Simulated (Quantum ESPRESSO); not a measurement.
# SiC (Moissanite 3C): phonons by level of theory, part 3 of 6

Aim: how far do the phonons of SiC (Moissanite 3C) hang on the functional and the potentials?

Quantum ESPRESSO 7.5; DFT LDA, scalar-relativistic, plane waves, PseudoDojo norm-conserving pseudopotentials.

So far, mean static dielectric tensor (ions relaxed, fixed cell): step 6 (modes with the sum rule) 10.2.

**9. Ground state, PBE, PseudoDojo NC**

Level of this step: DFT PBE, scalar-relativistic, plane waves, PseudoDojo norm-conserving pseudopotentials (Quantum ESPRESSO).

scf.in reads:

```
 &control
    calculation='scf',
    prefix='x',
    outdir='./tmp',
    pseudo_dir='./pseudo',
    tprnfor=.true.,
    tstress=.true.,
 /
 &system
    ibrav=0,
    nat=2,
    ntyp=2,
    ecutwfc=82.0,
    occupations='fixed',
    nbnd=6,
 /
 &electrons
    conv_thr=1.0d-12,
    mixing_beta=0.7,
    electron_maxstep=100,
 /
ATOMIC_SPECIES
 Si     28.0850  Si.upf
 C      12.0110  C.upf
CELL_PARAMETERS angstrom
    -2.189955993    0.000000000    2.189955993
     0.000000000    2.189955993    2.189955993
    -2.189955993    2.189955993    0.000000000
ATOMIC_POSITIONS crystal
 Si     0.000000000   0.000000000   0.000000000
 C      0.250000000   0.250000000   0.250000000
K_POINTS automatic
 12 12 12 0 0 0
```

The run is started by

```console
$ OMP_NUM_THREADS=1 mpirun -n 4 pw.x -nk 4 -in scf.in > scf.out
```

The log of the run:

```text
[banners, grids, parts of the stress and lines that vanish by symmetry left out]
[banner, memory and clock lines left out]
Program PWSCF v.7.5

[...]
kinetic-energy cutoff     =      82.0000  Ry
     charge density cutoff     =     328.0000  Ry
     scf convergence threshold =      1.0E-12
[...]
Exchange-correlation= PBE
                           (   1   4   3   4   0   0   0)
[...]
24 Sym. Ops. (no inversion) found
[...]
number of k points=    72
[...]
c_bands:  1 eigenvalues not converged
     c_bands:  1 eigenvalues not converged
[...]
End of self-consistent calculation
[...]
highest occupied, lowest unoccupied level (ev):     9.3062   10.6823
!    total energy              =     -20.54032194 Ry
[...]
convergence has been achieved in  26 iterations
[...]
atom    1 type  1   force =    -0.00000000    0.00000000    0.00000000
     atom    2 type  2   force =     0.00000000   -0.00000000   -0.00000000
     Total force =     0.000000     Total SCF correction =     0.000000
[...]
total   stress  (Ry/bohr**3)                   (kbar)     P=       -0.65
[...]
XML data file, charge density, pseudopotentials, collected wavefunctions
```

Run time: 10 s. Hardware: 4 MPI ranks of Arm Neoverse V1, shared host; 41 s of CPU time.

This step gave:

| Item | Value |
| --- | --- |
| pressure | -0.065 GPa |

**10. Zone-centre response, PBE, PseudoDojo NC**

It starts from a fresh copy of the ground state of step 9.

ph.in reads:

```
phonons
 &inputph
    prefix='x',
    outdir='./tmp',
    fildyn='g.dyn',
    tr2_ph=1.0d-18,
    epsil=.true.,
 /
0.000000000000 0.000000000000 0.000000000000
```

The run is started by

```console
$ OMP_NUM_THREADS=1 mpirun -n 4 ph.x -nk 4 -in ph.in > ph.out
```

The log of the run:

```text
[banners, grids, parts of the stress and lines that vanish by symmetry left out]
[banner, memory and clock lines left out]
Program PHONON v.7.5

[...]
Exchange-correlation= PBE
                           (   1   4   3   4   0   0   0)
[...]
kinetic-energy cut-off    =      82.0000  Ry
     charge density cut-off    =     328.0000  Ry
     convergence threshold     =      1.0E-18
[...]
Exchange-correlation= PBE
                           (   1   4   3   4   0   0   0)
[...]
q = (   0.0000000   0.0000000   0.0000000 )
     25 Sym.Ops. (with q -> -q+G )
     G cutoff =  284.5854  (  14211 G-vectors)     FFT grid: ( 36, 36, 36)
     number of k points=    72
[...]
Mode symmetry, T_d (-43m)  point group:
[...]
Dielectric constant
[...]
End of electric fields calculation
          Dielectric constant in cartesian axis
          (       6.964996569      -0.000000000       0.000000000 )
[...]
Ey  (        0.00000        2.68911        0.00000 )
      Ez  (       -0.00000       -0.00000        2.68911 )
           atom    2  C     Mean Z*:       -2.69043
      Ex  (       -2.69043        0.00000       -0.00000 )
      Ey  (        0.00000       -2.69043       -0.00000 )
      Ez  (       -0.00000       -0.00000       -2.69043 )
          Effective charges Sum: Mean:       -0.00133
[...]
Effective charges (d Force / dE) in cartesian axis with asr applied:
           atom    1  Si    Mean Z*:        2.68977
[...]
atom    2  C     Mean Z*:       -2.68977
[...]
q = (    0.000000000   0.000000000   0.000000000 )
[...]
freq (    1) =      -0.039474 [THz] =      -1.316726 [cm-1]
     freq (    2) =      -0.039474 [THz] =      -1.316726 [cm-1]
     freq (    3) =      -0.039474 [THz] =      -1.316726 [cm-1]
     freq (    4) =      23.294836 [THz] =     777.032102 [cm-1]
     freq (    5) =      23.294836 [THz] =     777.032102 [cm-1]
     freq (    6) =      23.294836 [THz] =     777.032102 [cm-1]
[...]
Mode symmetry, T_d (-43m)  point group:
     freq (   1-   3) =         -1.3  [cm-1]   --> T_2  G_15 P_4   I+R
     freq (   4-   6) =        777.0  [cm-1]   --> T_2  G_15 P_4   I+R
```

Run time: 68 s. Hardware: 4 MPI ranks.

This step gave:

| Item | Value |
| --- | --- |
| miss of the charge sum rule | 0.001320 e |
| largest acoustic frequency at the zone centre before the sum rule | -1.32 cm⁻¹ |
| highest optical zone-centre mode (no LO-TO term) | 777.0 cm⁻¹ |
| lowest optical zone-centre mode | 777.0 cm⁻¹ |
| mean high-frequency dielectric constant | 6.965 |
| largest Born charge in size (third of the trace) | 2.690 e |

Born charge (rows field, columns displacement), before the sum rule (e), principal values of the symmetric part by kind of site:

| atom | atoms with these values | low | middle | high | mean |
| --- | --- | --- | --- | --- | --- |
| Si1 | 1 | 2.69 | 2.69 | 2.69 | 2.69 |
| C2 | 1 | -2.69 | -2.69 | -2.69 | -2.69 |

In full for Si1:

```
2.69 0.00 0.00
0.00 2.69 0.00
0.00 0.00 2.69
```

The acoustic modes at Γ come out as far as 1.3 cm⁻¹ from zero, where they should vanish, a small numerical error; the Born charges miss their sum rule by 0.0013 e, which is good.

**11. Zone-centre analysis, PBE, PseudoDojo NC**

dynmat.in reads:

```
 &input
    fildyn='g.dyn',
    asr='simple',
    fileig='dynmat.eig',
    lperm=.true.,
 /
```

The run is started by

```console
$ dynmat.x -in dynmat.in > dynmat.out
```

The log of the run:

```text
[banners, grids, parts of the stress and lines that vanish by symmetry left out]
[banner, memory and clock lines left out]
Program DYNMAT v.7.5

     Reading Dynamical Matrix from file g.dyn
     ...Force constants read
     ...epsilon and Z* read
     A direction for q was not specified:TO-LO splitting will be absent

     Polarizability (A^3 units)
     multiply by 0.334635 for Clausius-Mossotti correction
         9.970949   -0.000000    0.000000
        -0.000000    9.970949    0.000000
[...]
IR activities are in (D/A)^2/amu units

# mode   [cm-1]    [THz]      IR
    1     -0.00   -0.0000    0.0000
    2     -0.00   -0.0000    0.0000
    3      0.00    0.0000    0.0000
    4    777.03   23.2949   19.8402
    5    777.03   23.2949   19.8402
    6    777.03   23.2949   19.8402

Electronic dielectric permittivity tensor (relative, adimensional)
[...]
... with zone-center polar mode contributions
[...]
-0.000000   10.301431    0.000000
         0.000000    0.000000   10.301431
```

Elapsed: 0.45 s, on 1 thread.

This step gave:

* mean static dielectric constant: 10.30

Unit eigenvectors of the mass-weighted matrix after the sum rule; no LO-TO term. The modes at Γ (shares of kinetic energy by element, %):

| mode | frequency (cm⁻¹) | symmetry | Si % | C % |
| --- | --- | --- | --- | --- |
| 1 | 0.0 | acoustic | 70 | 30 |
| 2 | 0.0 | acoustic | 70 | 30 |
| 3 | 0.0 | acoustic | 70 | 30 |
| 4 | 777.0 | T2 | 30 | 70 |
| 5 | 777.0 | T2 | 30 | 70 |
| 6 | 777.0 | T2 | 30 | 70 |

With PBE and PseudoDojo NC the highest optical mode lies at 777 cm⁻¹, -2.6 % from the first level, in a cell 3.8 % larger.

**12. A frozen mode, PBE, PseudoDojo NC**

The atoms are moved along one mode, by 0.015 Å at most in any Cartesian component, and the restoring forces give its frequency without the response code: a check of the response kernel of this functional.

frozen.in reads:

```
 &control
    calculation='scf',
    prefix='x',
    outdir='./tmp',
    pseudo_dir='./pseudo',
    tprnfor=.true.,
 /
 &system
    ibrav=0,
    nat=2,
    ntyp=2,
    ecutwfc=82.0,
    occupations='fixed',
    nbnd=6,
 /
 &electrons
    conv_thr=1.0d-11,
    mixing_beta=0.7,
    electron_maxstep=100,
 /
ATOMIC_SPECIES
 Si     28.0850  Si.upf
 C      12.0110  C.upf
CELL_PARAMETERS angstrom
    -2.189955993    0.000000000    2.189955993
     0.000000000    2.189955993    2.189955993
    -2.189955993    2.189955993    0.000000000
ATOMIC_POSITIONS crystal
 Si     0.001464637  -0.001464637   0.001464637
 C      0.246575274   0.253424726   0.246575274
K_POINTS automatic
 12 12 12 0 0 0
```

The run is started by

```console
$ OMP_NUM_THREADS=1 mpirun -n 4 pw.x -nk 4 -in frozen.in > frozen.out
```

The log of the run:

```text
[banner, memory and clock lines left out]
Program PWSCF v.7.5

     Message from routine setup:
     using ibrav=0 with symmetry is DISCOURAGED, use correct ibrav instead

     G-vector sticks info

     bravais-lattice index     =            0
     lattice parameter (alat)  =       5.8526  a.u.
     unit-cell volume          =     141.7532 (a.u.)^3
     number of atoms/cell      =            2
     number of atomic types    =            2
     number of electrons       =         8.00
     number of Kohn-Sham states=            6
     kinetic-energy cutoff     =      82.0000  Ry
     charge density cutoff     =     328.0000  Ry
     scf convergence threshold =      1.0E-11
     mixing beta               =       0.7000
     number of iterations used =            8  plain     mixing
     Exchange-correlation= PBE
                           (   1   4   3   4   0   0   0)

     celldm(1)=   5.852606  celldm(2)=   0.000000  celldm(3)=   0.000000
     celldm(4)=   0.000000  celldm(5)=   0.000000  celldm(6)=   0.000000

     crystal axes: (cart. coord. in units of alat)
               a(1) = (  -0.707107   0.000000   0.707107 )
               a(2) = (   0.000000   0.707107   0.707107 )
               a(3) = (  -0.707107   0.707107   0.000000 )

     reciprocal axes: (cart. coord. in units 2 pi/alat)
               b(1) = ( -0.707107 -0.707107  0.707107 )
               b(2) = (  0.707107  0.707107  0.707107 )
               b(3) = ( -0.707107  0.707107 -0.707107 )

     PseudoPot. # 1 for Si read from file:
     ./pseudo/Si.upf
     Pseudo is Norm-conserving + core correction, Zval =  4.0
     Using radial grid of 1510 points,  6 beta functions with:
                l(1) =   0
                l(2) =   0
                l(3) =   1
                l(4) =   1
                l(5) =   2
                l(6) =   2

     PseudoPot. # 2 for C  read from file:
     ./pseudo/C.upf
     Pseudo is Norm-conserving + core correction, Zval =  4.0
     Using radial grid of 1248 points,  4 beta functions with:
                l(1) =   0
                l(2) =   0
                l(3) =   1
                l(4) =   1

     atomic species   valence    mass     pseudopotential
     Si                4.00    28.08500     Si( 1.00)
     C                 4.00    12.01100     C ( 1.00)

      4 Sym. Ops. (no inversion) found

   Cartesian axes

     site n.     atom                  positions (alat units)
         1        Si     tau(   1) = (  -0.0020713  -0.0000000  -0.0000000  )
         2        C      tau(   2) = (  -0.3487101   0.3535534   0.3535534  )

     number of k points=   280

     Number of k-points >= 100: set verbosity='high' to print them.

     Dense  grid:    14211 G-vectors     FFT dimensions: (  36,  36,  36)

     Initial potential from superposition of free atoms

     starting charge       7.9993, renormalised to       8.0000
     Starting wfcs are    8 randomized atomic wfcs

     per-process dynamical memory:    25.0 Mb

     Self-consistent Calculation

     iteration #  1     ecut=    82.00 Ry     beta= 0.70
     Davidson diagonalization with overlap
     ethr =  1.00E-02,  avg # of iterations =  3.6

     total energy              =     -20.38531956 Ry
     estimated scf accuracy    <       0.42718806 Ry

     iteration #  2     ecut=    82.00 Ry     beta= 0.70
     Davidson diagonalization with overlap
     ethr =  5.34E-03,  avg # of iterations =  2.0

     total energy              =     -20.51770364 Ry
     estimated scf accuracy    <       0.15044528 Ry

     iteration #  3     ecut=    82.00 Ry     beta= 0.70
     Davidson diagonalization with overlap
     ethr =  1.88E-03,  avg # of iterations =  1.7

     total energy              =     -20.53748275 Ry
     estimated scf accuracy    <       0.00326282 Ry

     iteration #  4     ecut=    82.00 Ry     beta= 0.70
     Davidson diagonalization with overlap
     ethr =  4.08E-05,  avg # of iterations =  5.6

     total energy              =     -20.53951595 Ry
     estimated scf accuracy    <       0.00309045 Ry

     iteration #  5     ecut=    82.00 Ry     beta= 0.70
     Davidson diagonalization with overlap
     ethr =  3.86E-05,  avg # of iterations =  1.9

     total energy              =     -20.53995176 Ry
     estimated scf accuracy    <       0.00004499 Ry

     iteration #  6     ecut=    82.00 Ry     beta= 0.70
     Davidson diagonalization with overlap
     ethr =  5.62E-07,  avg # of iterations =  6.1

     total energy              =     -20.54000239 Ry
     estimated scf accuracy    <       0.00003828 Ry

     iteration #  7     ecut=    82.00 Ry     beta= 0.70
     Davidson diagonalization with overlap
     ethr =  4.78E-07,  avg # of iterations =  1.7

     total energy              =     -20.54000606 Ry
     estimated scf accuracy    <       0.00000169 Ry

     iteration #  8     ecut=    82.00 Ry     beta= 0.70
     Davidson diagonalization with overlap
     ethr =  2.12E-08,  avg # of iterations =  3.3

     total energy              =     -20.54000723 Ry
     estimated scf accuracy    <       0.00000038 Ry

     iteration #  9     ecut=    82.00 Ry     beta= 0.70
     Davidson diagonalization with overlap
     ethr =  4.72E-09,  avg # of iterations =  1.1

     total energy              =     -20.54000719 Ry
     estimated scf accuracy    <       0.00000013 Ry

     iteration # 10     ecut=    82.00 Ry     beta= 0.70
     Davidson diagonalization with overlap
     ethr =  1.64E-09,  avg # of iterations =  2.0

     total energy              =     -20.54000721 Ry
     estimated scf accuracy    <          1.4E-09 Ry

     iteration # 11     ecut=    82.00 Ry     beta= 0.70
     Davidson diagonalization with overlap
     ethr =  1.76E-11,  avg # of iterations =  3.9

     total energy              =     -20.54000721 Ry
     estimated scf accuracy    <          1.6E-11 Ry

     iteration # 12     ecut=    82.00 Ry     beta= 0.70
     Davidson diagonalization with overlap
     ethr =  1.98E-13,  avg # of iterations =  3.4

     End of self-consistent calculation

     Number of k-points >= 100: set verbosity='high' to print the bands.

     highest occupied, lowest unoccupied level (ev):     9.4061   10.6810

!    total energy              =     -20.54000721 Ry
     estimated scf accuracy    <          1.2E-13 Ry

     The total energy is the sum of the following terms:
     one-electron contribution =       5.47623165 Ry
     hartree contribution      =       2.34500065 Ry
     xc contribution           =      -7.53550731 Ry
     ewald contribution        =     -20.82573220 Ry

     convergence has been achieved in  12 iterations

     Forces acting on atoms (cartesian axes, Ry/au):

     atom    1 type  1   force =     0.01554950   -0.00000000    0.00000000
     atom    2 type  2   force =    -0.01554950    0.00000000   -0.00000000

     Total force =     0.021990     Total SCF correction =     0.000000

     XML data file, charge density, pseudopotentials, collected wavefunctions
```

Run time: 20 s. Hardware: 4 MPI ranks.

Numbers from this step:

```
gap on the k-mesh              : 1.275 eV
frequency from the forces      : 776.8 cm⁻¹
frequency from linear response : 777 cm⁻¹
```

The forces give 776.8 cm⁻¹ against 777.0 cm⁻¹ from linear response after the sum rule.

**13. Relaxation, PBE+D3(BJ), GBRV ultrasoft**

The potential files change with the level, under the same file names as before.

This step: DFT PBE+D3(BJ), scalar-relativistic, plane waves, GBRV ultrasoft pseudopotentials (Quantum ESPRESSO 7.5).

relax.in reads:

```
 &control
    calculation='vc-relax',
    prefix='x',
    outdir='./tmp',
    pseudo_dir='./pseudo',
    tprnfor=.true.,
    tstress=.true.,
    forc_conv_thr=2.0d-05,
    etot_conv_thr=1.0d-07,
    nstep=40,
 /
 &system
    ibrav=0,
    nat=2,
    ntyp=2,
    ecutwfc=54,
    ecutrho=324.0,
    occupations='fixed',
    nbnd=6,
    vdw_corr='grimme-d3',
    dftd3_version=4,
    dftd3_threebody=.false.,
 /
 &electrons
    conv_thr=1.0d-11,
    mixing_beta=0.7,
    electron_maxstep=100,
 /
 &ions
 /
 &cell
    press_conv_thr=0.2,
 /
ATOMIC_SPECIES
 Si     28.0850  Si.upf
 C      12.0110  C.upf
CELL_PARAMETERS angstrom
    -2.162789554    0.000000000    2.162789554
     0.000000000    2.162789554    2.162789554
    -2.162789554    2.162789554    0.000000000
ATOMIC_POSITIONS crystal
 Si     0.000000000   0.000000000   0.000000000
 C      0.250000000   0.250000000   0.250000000
K_POINTS automatic
 12 12 12 0 0 0
```

The run is started by

```console
$ OMP_NUM_THREADS=1 mpirun -n 4 pw.x -nk 4 -in relax.in > relax.out
```

The log of the run:

```text
[banners, grids, parts of the stress and lines that vanish by symmetry left out]
[banner, memory and clock lines left out]
Program PWSCF v.7.5

[...]
kinetic-energy cutoff     =      54.0000  Ry
     charge density cutoff     =     324.0000  Ry
     scf convergence threshold =      1.0E-11
[...]
energy convergence thresh.=      1.0E-07
     force convergence thresh. =      2.0E-05
     press convergence thresh. =      2.0E-01
     Exchange-correlation= SLA  PW   PBE  PBE
                           (   1   4   3   4   0   0   0)
[...]
24 Sym. Ops. (no inversion) found
[...]
number of k points=    72
[...]
End of self-consistent calculation
[...]
highest occupied, lowest unoccupied level (ev):     9.7401   11.0892
!    total energy              =     -21.16143631 Ry
[...]
convergence has been achieved in  16 iterations
[...]
scf convergence threshold =      1.0E-13
[...]
press convergence thresh. =      2.0E-01
     Exchange-correlation= SLA  PW   PBE  PBE
                           (   1   4   3   4   0   0   0)
[...]
24 Sym. Ops. (no inversion) found
[...]
number of k points=    72
[...]
c_bands:  1 eigenvalues not converged
     c_bands:  1 eigenvalues not converged
[...]
End of self-consistent calculation
[...]
highest occupied, lowest unoccupied level (ev):     9.5467   10.9099
!    total energy              =     -21.16168241 Ry
[...]
convergence has been achieved in  13 iterations
[...]
atom    1 type  1   force =     0.00000000   -0.00000000   -0.00000000
     atom    2 type  2   force =     0.00000000    0.00000000   -0.00000000
     Total force =     0.000000     Total SCF correction =     0.000000
[...]
total   stress  (Ry/bohr**3)                   (kbar)     P=        0.02
[...]
XML data file, charge density, pseudopotentials, collected wavefunctions
```

It took 14 s on 4 MPI ranks; 55 s of CPU time.

Relaxation path:

| step | energy less that of the first step (eV) | largest force (eV/Å) | pressure (GPa) | volume (Å³) |
| --- | --- | --- | --- | --- |
| 1 | 0.0000 | 0.0000 | 3.48 | 20.23 |
| 2 | -0.0033 | 0.0000 | -0.53 | 20.59 |
| 3 | -0.0033 | 0.0000 | -0.01 | 20.55 |
| 4 | -0.0033 | 0.0000 | 0.00 | 20.54 |
| 5 | -0.0033 | 0.0000 | 0.00 | 20.54 |

| conventional cell, symmetrised | before | after | change |
| --- | --- | --- | --- |
| a (Å) | 4.326 | 4.348 | +0.5 % |
| b (Å) | 4.326 | 4.348 | +0.5 % |
| c (Å) | 4.326 | 4.348 | +0.5 % |
| volume (Å³/atom) | 10.12 | 10.27 | +1.5 % |

Final coordinates:

```
CELL_PARAMETERS angstrom
-2.17383 0.00000 2.17383
0.00000 2.17383 2.17383
-2.17383 2.17383 0.00000
ATOMIC_POSITIONS crystal
Si 0.00000 0.00000 0.00000
C 0.25000 0.25000 0.25000
```

Read from the output:

| Item | Value |
| --- | --- |
| volume per atom | 10.27 Å³ |
| pressure | 0.002 GPa |
| gap on the k-mesh | 1.363 eV |

The volume changes by +1.5 % from the cell with which this run began.

**14. Self-consistent run for the response, PBE+D3(BJ), GBRV ultrasoft**

scf.in, as its differences from that of step 9:

```diff
@@ -12,5 +12,9 @@
     ntyp=2,
-    ecutwfc=82.0,
+    ecutwfc=45.0,
+    ecutrho=270.0,
     occupations='fixed',
     nbnd=6,
+    vdw_corr='grimme-d3',
+    dftd3_version=4,
+    dftd3_threebody=.false.,
  /
@@ -25,5 +29,5 @@
 CELL_PARAMETERS angstrom
-    -2.189955993    0.000000000    2.189955993
-     0.000000000    2.189955993    2.189955993
-    -2.189955993    2.189955993    0.000000000
+    -2.173827302    0.000000000    2.173827302
+     0.000000000    2.173827302    2.173827302
+    -2.173827302    2.173827302    0.000000000
 ATOMIC_POSITIONS crystal
```

The run is started by

```console
$ OMP_NUM_THREADS=1 mpirun -n 4 pw.x -nk 4 -in scf.in > scf.out
```

The log of the run:

```text
[banners, grids, parts of the stress and lines that vanish by symmetry left out]
[banner, memory and clock lines left out]
Program PWSCF v.7.5

[...]
kinetic-energy cutoff     =      45.0000  Ry
     charge density cutoff     =     270.0000  Ry
     scf convergence threshold =      1.0E-12
[...]
Exchange-correlation= SLA  PW   PBE  PBE
                           (   1   4   3   4   0   0   0)
[...]
24 Sym. Ops. (no inversion) found
[...]
number of k points=    72
[...]
End of self-consistent calculation
[...]
highest occupied, lowest unoccupied level (ev):     9.5468   10.9099
!    total energy              =     -21.16157218 Ry
[...]
convergence has been achieved in  16 iterations
[...]
atom    1 type  1   force =     0.00000000    0.00000000   -0.00000000
     atom    2 type  2   force =     0.00000000    0.00000000   -0.00000000
     Total force =     0.000000     Total SCF correction =     0.000000
[...]
total   stress  (Ry/bohr**3)                   (kbar)     P=       -0.92
[...]
XML data file, charge density, pseudopotentials, collected wavefunctions
```

Run time: 3.3 s. Hardware: 4 MPI ranks.

This step gave:

```yaml
pressure: -0.09200 GPa
```

[end of part 3 of 6]

[Host names and launcher messages were left out of these logs when they were recorded.]

[Logs are printed without paths, hosts, clocks, repeated set-up lines and the standing remarks that a program may print on its own settings, such as how far it seeks lower states.]

[Hosts, paths, dates, database ids (printed as entryN), source tags and the programs' standing remarks are cut or masked in the printed files.]
